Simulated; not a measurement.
Wanted: a low index with the onset over 4 eV, as computed with an electronic-structure code, revPBE, independent particles, without spin-orbit coupling.

Task: Which candidate fits best?
A. Ba2PF (R-3m)
B. SiCO4 (I-4)
C. MgH2S2 (P-3m1)
D. CuRhS2 (R-3m)
E. NaLiH2O2 (Amm2)

Result: B. SiCO4: onset 7.97 eV, n(1550 nm) = 1.68, ε∞ 2.81/2.74; MgH2S2: onset 3.73 eV, n(1550 nm) = 1.97, ε∞ 3.86/3.96; Ba2PF: onset 1.27 eV, n(1550 nm) = 2.69, ε∞ 6.71/6.82; NaLiH2O2: onset 3.38 eV, n(1550 nm) = 1.54, ε∞ 2.35/2.54/2.44; CuRhS2: onset 1.07 eV, n(1550 nm) = 4.03, ε∞ 14.33/14.91. Onset means α over 10⁴ cm⁻¹ along the first axis, or the direct gap if that lies higher, at a semilocal gap, which is as a rule too small; an indirect gap lets a real crystal absorb weakly lower down.

Cells made by substitution are models, which may or may not match a known phase.

Wall times in the study that this comes from, which may hold more runs than are used here (cutoff 420 eV), on shared hosts:

| run | level | formula | atoms | k-mesh | dense mesh | hardware | runs | wall time |
| --- | --- | --- | --- | --- | --- | --- | --- | --- |
| cell relaxation | PBE | MgH2S2 | 5 | 7×7×4 | – | 2 threads of Arm Neoverse V1 | 1 | 12 s |
| SCF and bands | PBE | MgH2S2; CuRhS2 | 4 to 5 | 7×7×4 to 7×7×7 | – | 2 threads of Arm Neoverse V2 | 2 | 2.2 to 4.7 s each |
| SCF and optical response | revPBE | MgH2S2; CuRhS2 | 4 to 5 | 7×7×4 to 7×7×7 | 9×9×4 to 10×10×10 | 2 threads of Arm Neoverse V2 | 2 | 40 s to 3.6 min each |
| cell relaxation | PBE | Ba2PF; CuRhS2 | 4 | 7×7×7 | – | 2 threads of Arm Neoverse V2 | 2 | 12 to 35 s each |
| SCF and bands | PBE | Ba2PF; SiCO4 | 4 to 6 | 6×6×6 to 7×7×7 | – | 2 threads of AMD EPYC 9R45 (Zen 5) | 2 | 2.4 s each |
| SCF and optical response | revPBE | Ba2PF; SiCO4 | 4 to 6 | 6×6×6 to 7×7×7 | 8×8×8 | 2 threads of AMD EPYC 9R45 (Zen 5) | 2 | 24 to 43 s each |
| cell relaxation | PBE | NaLiH2O2 | 6 | 7×7×7 | – | 2 threads of Intel Xeon 6975P-C (Granite Rapids) | 1 | 21 s |
| SCF and bands | PBE | NaLiH2O2 | 6 | 7×7×7 | – | 2 threads of Intel Xeon 6975P-C (Granite Rapids) | 1 | 3.1 s |
| SCF and optical response | revPBE | NaLiH2O2 | 6 | 7×7×7 | 8×8×8 | 2 threads of Intel Xeon 6975P-C (Granite Rapids) | 1 | 31 s |
| cell relaxation | PBE | SiCO4 | 6 | 8×8×8 | – | 2 threads of AMD EPYC 9R45 (Zen 5) | 1 | 23 s |
